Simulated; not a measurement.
# V_Be (site 2) (+1) in a 72-atom cell of BeH2 (Ibam), part 2 of 2

How does the lattice of BeH2 (Ibam) respond to V_Be (site 2) at charge +1, and which states lie at the filling edge? The model is a cell of 72 host atoms with 1 Be taken out.

Plane-wave PAW DFT, PBEsol; relaxation and single points of a defect supercell at fixed charge in a uniform background.

So far: The structure; Relaxation, PBEsol.

## (2) Relaxation, PBEsol (continued)

Level of this step: plane-wave PAW DFT, PBEsol; relaxation of all atoms of a defect supercell at fixed charge in a uniform background.

Relaxation path (22 of 27):

| step | energy less that of the first step (eV) | largest force component (eV/Å) |
| --- | --- | --- |
| 1 | 0.0000 | 1.2472 |
| 2 | -1.0723 | 0.6902 |
| 3 | -1.5425 | 0.2314 |
| 5 | -1.6430 | 0.0542 |
| 6 | -1.6474 | 0.0260 |
| 7 | -1.6495 | 0.0210 |
| 8 | -1.6514 | 0.0208 |
| 10 | -1.6613 | 0.0568 |
| 11 | -1.6681 | 0.0481 |
| 12 | -1.6978 | 0.0672 |
| 13 | -1.7287 | 0.1409 |
| 15 | -1.9147 | 0.5143 |
| 16 | -2.0468 | 0.4630 |
| 17 | -2.1131 | 0.3563 |
| 18 | -2.1973 | 0.2184 |
| 20 | -2.3385 | 0.1970 |
| 21 | -2.3899 | 0.3461 |
| 22 | -2.4399 | 0.3464 |
| 23 | -2.4814 | 0.1145 |
| 25 | -2.3646 | 0.4575 |
| 26 | -2.4999 | 0.0387 |
| 27 | -2.5005 | 0.0081 |

Relaxation step 25 was tried and not accepted.

The atoms that moved most (Å, from the sites as typed, ahead of the random displacement, the mean shift of all atoms taken out):

| atom | dx | dy | dz | length |
| --- | --- | --- | --- | --- |
| H43 | -1.343 | -0.385 | 1.232 | 1.863 |
| H52 | -1.335 | 0.453 | -1.185 | 1.841 |
| H36 | -0.058 | -0.470 | -0.375 | 0.604 |
| H27 | -0.049 | 0.474 | 0.357 | 0.596 |
| Be20 | 0.010 | -0.292 | 0.257 | 0.389 |
| Be12 | 0.015 | 0.276 | -0.255 | 0.376 |
| H61 | 0.074 | -0.271 | -0.210 | 0.351 |
| H64 | -0.165 | 0.228 | -0.181 | 0.335 |

The largest force component ends at 0.0081 eV/Å, within the tolerance of 0.02 eV/Å. The energy fell by 2.50 eV, counted from the randomly displaced start.

The atoms nearest to the centre after the run:

| atom | distance (Å) |
| --- | --- |
| H36 | 1.016 |
| H27 | 1.028 |
| H52 | 1.383 |
| H43 | 1.408 |
| H32 | 1.759 |
| H64 | 1.761 |
| Be19 | 2.330 |
| Be9 | 2.340 |

Among the atoms that came to bonding distance: H32–H52 0.81 Å (from 2.38); H64–H43 0.81 Å (from 2.38).

## (3) Single point

Defect states can disperse in a cell of this size, so the energy is taken again at a 2×2×2 shifted mesh, on the relaxed structure. This run also reports how far each state near the gap is spread, and the spin density at the nuclei.

The sampling is now a 2×2×2 shifted mesh.

File qp1_M3.point/input.yaml:

```yaml
crystal:
  checkpoint: "../qp1_M3.relax.run"
  host: checkpoint
total_charge: 1
basis:
  ecutwfc: 420
  xc_grid: 2
hamiltonian:
  xc: pbesol
kpoints:
  mp_grid: { grid: [2, 2, 2], shift: [0.5, 0.5, 0.5] }
magnetization:
  spin_polarized: true
  initial_magnetization: 3
  spin_locking: { lock_magnetization: hard }
scf:
  occupations: { method: fermi_dirac, width: 0.01 }
  max_iter: 100
output:
  forces: true
  eigenvalues: true
  charged_corrections:
    epsilon: [3.63, 3.74, 3.59]
    static_epsilon: [4.37, 5.16, 5.26]
    defect_position: [0.125, 0.625, 0.875]
  eigenstates: { localisation: true }
  populations: true
  efg: {}
checkpoint:
  read: "../qp1_M3.relax.run"
  write: "../qp1_M3.point.run"
  compress: false
  write_wavefunctions: false
  write_every: 100000
```

Command:

```console
dft run input.yaml --threads 4 --pin off --max-ram 7536MiB --backend cpu --events-out ev --progress --plain --runs-dir out
```

Numbers of over 12 decimals in the logs are rounded to 6 here.

The program printed:

```text
[...]
crystal.checkpoint: the structure is that of <dir>, a `relax` run, at its step 27: its result, under pbesol at a charge of 1 e; 71 atoms read, 0 with a starting moment; crystal.structure_sha256 for this input is
[...]
Crystal: 71 atoms, lattice volume = 527.207 Å³
Basis set: ecut = 420 eV, 10305 PW (Γ), exchange–correlation on 160×120×144 points (8 copies of the dense FFT grid, shifted against one another)
Bands: 119, of which v1, the nominal top of the filled ones, is band 47 counted from 1 (46 counted from 0)
Symmetry: 1 space group operations
[...]
k-points: 4 of 8 (time reversal used)
[...]
Starting moments: Σ|m| = 3 μB on 71 of 71 sites; this step starts from the density that it was given
[...]
iter 1 solved again at ethr=1.74e-6 eV; its pass at ethr=3.10e-3 eV (dr2=1.62e-3 eV) is discarded
[...]
SCF iter   5: F=-2826.758703 eV  HF=-2826.758702 eV  |F-HF|=1.41e-8  |Δ(HF+E_count)|=   3.71e-7  Δρ=7.87e-7 (↑7.87e-7 ↓7.29e-7)  dr2=1.13e-8  dr2_m=8.21e-10  M=3.000 μB ∫|m|=3.117 μB  ethr=1.08e-10  ⟨swp⟩=7.0  Hψ=3682  notcnv=0
SCF 1 converged in 5 iterations: F = -2826.758703 eV  dr2 = 1.13e-8
[...]
SCF converged after 5 iterations
Magnetization: 3.0000 μB (48.0000 up, 45.0000 down)
Absolute magnetization: 3.1173 μB (∫|ρ↑−ρ↓|, with the PAW one-centre terms)
[...]
Per-site moments (μB) at R_I (Å): [(0.00426396, 0.592884), (0.00115569, 0.590606), (0.00388249, 0.592011), [... 68 left out ...]
Free energy (F): -2826.758703 eV
[...]
Internal energy: -2826.758703 eV  (E = F + TS)
E sigma→0 (E₀):  -2826.758703 eV
Fermi energy:    1.617831 (↑ 2.774821, ↓ 0.346652) eV
[...]
--- Forces (eV/Å), atoms counted from 1 ---
  atom   1  Be    -0.00391620     0.01456217     0.01295573
  atom   2  Be    -0.00787327     0.00257664     0.00859987
  [... 6 atoms left out ...]
  atom   9  Be     0.01101904     0.01528304    -0.00433514
  [... 9 atoms left out ...]
  atom  19  Be     0.00192903    -0.06593329     0.02492028
  [... 7 atoms left out ...]
  atom  27  H      0.00196736    -0.01340317     0.01917734
  [... 4 atoms left out ...]
  atom  32  H     -0.00927463    -0.01066571     0.02438720
  [... 3 atoms left out ...]
  atom  36  H      0.02133126     0.03236834    -0.02343723
  [... 6 atoms left out ...]
  atom  43  H      0.00521007     0.01008353    -0.00284284
  [... 1 atom left out ...]
  atom  45  H      0.00674128     0.00975091    -0.00304136
  [... 2 atoms left out ...]
  atom  48  H      0.00025588     0.00693435    -0.00835167
  [... 3 atoms left out ...]
  atom  52  H      0.00057518    -0.01171097    -0.03331436
  [... 11 atoms left out ...]
  atom  64  H     -0.02201308    -0.02354574     0.00634480
  [... 7 atoms left out ...]
  max |Σ_I F_I| component: 4.18e-5 eV/Å
--- PAW observables at the nuclei: V_zz in 10²¹ V/m², potentials from the cell's mean, atoms counted from 1 ---
  [... 16 lines on atoms farther from the defect left out ...]
  atom   9  Be V_zz =    +0.445644   η = 0.2534   by run symmetry: allowed
            electrostatic potential = -235.501199 V   contact ρ = 235.835307 e/Å³   contact ρ_s (e/Å³): all electrons +0.312489, valence +0.363650
  [... 18 lines on atoms farther from the defect left out ...]
  atom  19  Be V_zz =    +0.438123   η = 0.2543   by run symmetry: allowed
[...]
atom  27  H  V_zz =    +1.125268   η = 0.0193   by run symmetry: allowed
[...]
atom  32  H  V_zz =    +1.986480   η = 0.3759   by run symmetry: allowed
[...]
atom  36  H  V_zz =    +1.090406   η = 0.0125   by run symmetry: allowed
[...]
atom  43  H  V_zz =    +1.912574   η = 0.3819   by run symmetry: allowed
[...]
atom  45  H  V_zz =    +1.117838   η = 0.4867   by run symmetry: allowed
[...]
atom  48  H  V_zz =    +1.124318   η = 0.4782   by run symmetry: allowed
[...]
atom  52  H  V_zz =    +1.911544   η = 0.4042   by run symmetry: allowed
[...]
atom  64  H  V_zz =    +1.968670   η = 0.3976   by run symmetry: allowed
[...]
F Makov-Payne    = n/a  (the rows are of the electrons' constant alone; dft place-levels tells what screens the charge)
[...]
--- Band table (eV; the first three rows and the last of 8) ---
[...]
[... further k-points left out ...]
--- Löwdin populations: 71 sites ---
  site symbol       q [e]    m [muB]
     0     Be      0.5902     0.0156
     1     Be      0.5846     0.0075
  [... 6 atoms left out ...]
     8     Be      0.6056     0.0815
  [... 9 atoms left out ...]
    18     Be      0.6049     0.0795
  [... 7 atoms left out ...]
    26      H      1.1979     0.2362
  [... 4 atoms left out ...]
    31      H      1.0201     0.0823
  [... 3 atoms left out ...]
    35      H      1.1900     0.2376
  [... 6 atoms left out ...]
    42      H      1.0120     0.0293
  [... 1 atom left out ...]
    44      H      1.5882     0.0037
  [... 2 atoms left out ...]
    47      H      1.5882     0.0034
  [... 3 atoms left out ...]
    51      H      1.0168     0.0276
  [... 11 atoms left out ...]
    63      H      1.0260     0.0820
  [... 7 atoms left out ...]
  spilling = 0.069147 (of n_electrons = 93.000000)
```

It took 34 s on 4 threads of Arm Neoverse V1, shared host; peak memory 1.7 GiB; 2.2 min of CPU time.

Under PBEsol at a 2×2×2 shifted mesh the largest force component on this structure is 0.08 eV/Å.

States next to the filling edge at the first k-point, on the run's own zero (eigenstates.tsv). The participation number counts the atoms that a state is spread over, of 71; bands count from 0.

| spin | band | energy (eV) | occupation | participation | largest share on | share |
| --- | --- | --- | --- | --- | --- | --- |
| down | 39 | -1.756 | 1.00 | 38.6 | H62 | 0.07 |
| down | 40 | -1.682 | 1.00 | 41.4 | H65 | 0.05 |
| down | 41 | -1.639 | 1.00 | 36.6 | H58 | 0.07 |
| down | 42 | -1.591 | 1.00 | 30.5 | H71 | 0.08 |
| down | 43 | -1.517 | 1.00 | 38.4 | H50 | 0.06 |
| down | 44 | -1.282 | 1.00 | 41.2 | H28 | 0.05 |
| down | 45 | 1.980 | 0.00 | 23.4 | Be20 | 0.10 |
| down | 46 | 2.130 | 0.00 | 21.4 | Be12 | 0.11 |
| down | 47 | 2.437 | 0.00 | 13.6 | H27 | 0.15 |
| down | 48 | 4.516 | 0.00 | 63.4 | H48 | 0.03 |
| down | 49 | 4.652 | 0.00 | 62.2 | H51 | 0.03 |
| up | 42 | -1.638 | 1.00 | 27.8 | H37 | 0.09 |
| up | 43 | -1.559 | 1.00 | 37.1 | H50 | 0.06 |
| up | 44 | -1.325 | 1.00 | 39.9 | H28 | 0.05 |
| up | 45 | 0.695 | 1.00 | 16.8 | Be12 | 0.12 |
| up | 46 | 0.846 | 1.00 | 16.5 | Be12 | 0.12 |
| up | 47 | 1.276 | 1.00 | 9.6 | H27 | 0.19 |
| up | 48 | 4.298 | 0.00 | 59.9 | Be23 | 0.04 |
| up | 49 | 4.469 | 0.00 | 58.0 | Be9 | 0.04 |
| up | 50 | 4.662 | 0.00 | 56.9 | H64 | 0.04 |
| up | 51 | 4.723 | 0.00 | 61.0 | Be22 | 0.03 |
| up | 52 | 4.866 | 0.00 | 59.3 | Be12 | 0.04 |

Under PBEsol at the first k-point of a 2×2×2 shifted mesh, the highest filled state is spin up, spread over 10 of 71 atoms, and the lowest empty one, 0.70 eV above it, is spin down, spread over 23 of 71 atoms.

Löwdin populations of the atoms near the centre, and their excess over far atoms of the same element, which can also hold differences between inequivalent host sites (the log counts sites from 0):

| atom | distance from the centre (Å) | electrons | excess |
| --- | --- | --- | --- |
| H36 | 1.02 | 1.190 | -0.387 |
| H27 | 1.03 | 1.198 | -0.379 |
| H52 | 1.38 | 1.017 | -0.560 |
| H43 | 1.41 | 1.012 | -0.565 |
| H32 | 1.76 | 1.020 | -0.557 |
| H64 | 1.76 | 1.026 | -0.551 |
| Be19 | 2.33 | 0.605 | 0.021 |
| Be9 | 2.34 | 0.606 | 0.022 |

The largest moments in the atoms' spheres: Be12 0.04, Be20 0.04, Be15 0.03, Be23 0.03, H36 0.03, Be9 0.03 μB.

Contact couplings A = (2/3) μ0 ge μB gN μN ρs / (2S h), for each element's most abundant magnetic isotope:

| atom | isotope | distance from the centre (Å) | contact spin density (e/Å³) | A (MHz) |
| --- | --- | --- | --- | --- |
| H36 | 1H | 1.02 | 0.285 | 62.9 |
| H27 | 1H | 1.03 | 0.284 | 62.6 |
| H32 | 1H | 1.76 | 0.0900 | 19.9 |
| H64 | 1H | 1.76 | 0.0878 | 19.4 |
| Be12 | 9Be | 2.80 | 0.526 | -16.3 |
| Be20 | 9Be | 2.82 | 0.525 | -16.3 |
| Be9 | 9Be | 2.34 | 0.312 | -9.7 |
| Be19 | 9Be | 2.33 | 0.311 | -9.6 |
| Be23 | 9Be | 3.88 | 0.197 | -6.1 |
| Be15 | 9Be | 3.87 | 0.192 | -6.0 |

## (4) What came out

```
charge                                                                 : +1
total moment                                                           : 3.00 μB, locked in the input
energy over the lowest state of this charge, uncorrected               : 3.40 eV
energy gained in the first finished relaxation of this state as set up : 2.50 eV, from the randomly displaced start
largest displacement from the ideal sites                              : 1.86 Å
atoms nearest to the centre                                            : H 1.02, H 1.03, H 1.38, H 1.41, H 1.76, H 1.76 Å
highest filled state at the first k-point                              : spin up, spread over 10 of 71 atoms
lowest empty state at the first k-point                                : 0.70 eV above it, spin down, spread over 23 of 71 atoms
largest contact hyperfine coupling                                     : 63 MHz (1H, H36)
```

In words: At charge +1 the cell relaxes by 2.50 eV from its start (a figure that depends in part on that start) in its first finished relaxation; after the last one (PBEsol) atoms stand up to 1.86 Å from the ideal sites; at the first k-point the highest filled state is spread over 10 of 71 atoms and the lowest empty one lies 0.70 eV above it. Another run of this charge, with another spin or start, lies 3.40 eV lower under PBEsol at a 2×2×2 shifted mesh, so this is not the ground state. The energy fell by 2.500 eV from the randomly displaced start; against the sites as typed, H43 ends farthest off, by 1.86 Å, once the mean shift is taken out. What this leaves open: the images are only 8.0 Å apart; PBEsol makes the gap too small and tends to spread out bound carriers.

[Logs are printed without paths, hosts, clocks, repeated set-up lines and the standing remarks that a program may print on its own settings, such as how far it seeks lower states.]

[Hosts, paths, dates, database ids (printed as entryN), source tags and the programs' standing remarks are cut or masked in the printed files.]

[A defect's name tells the site on which it was built; relaxed atoms can leave that site.]

[For some hosts the program warned that the k-mesh of the response run may be too coarse for force constants and the static dielectric constant; such warnings are not shown here.]
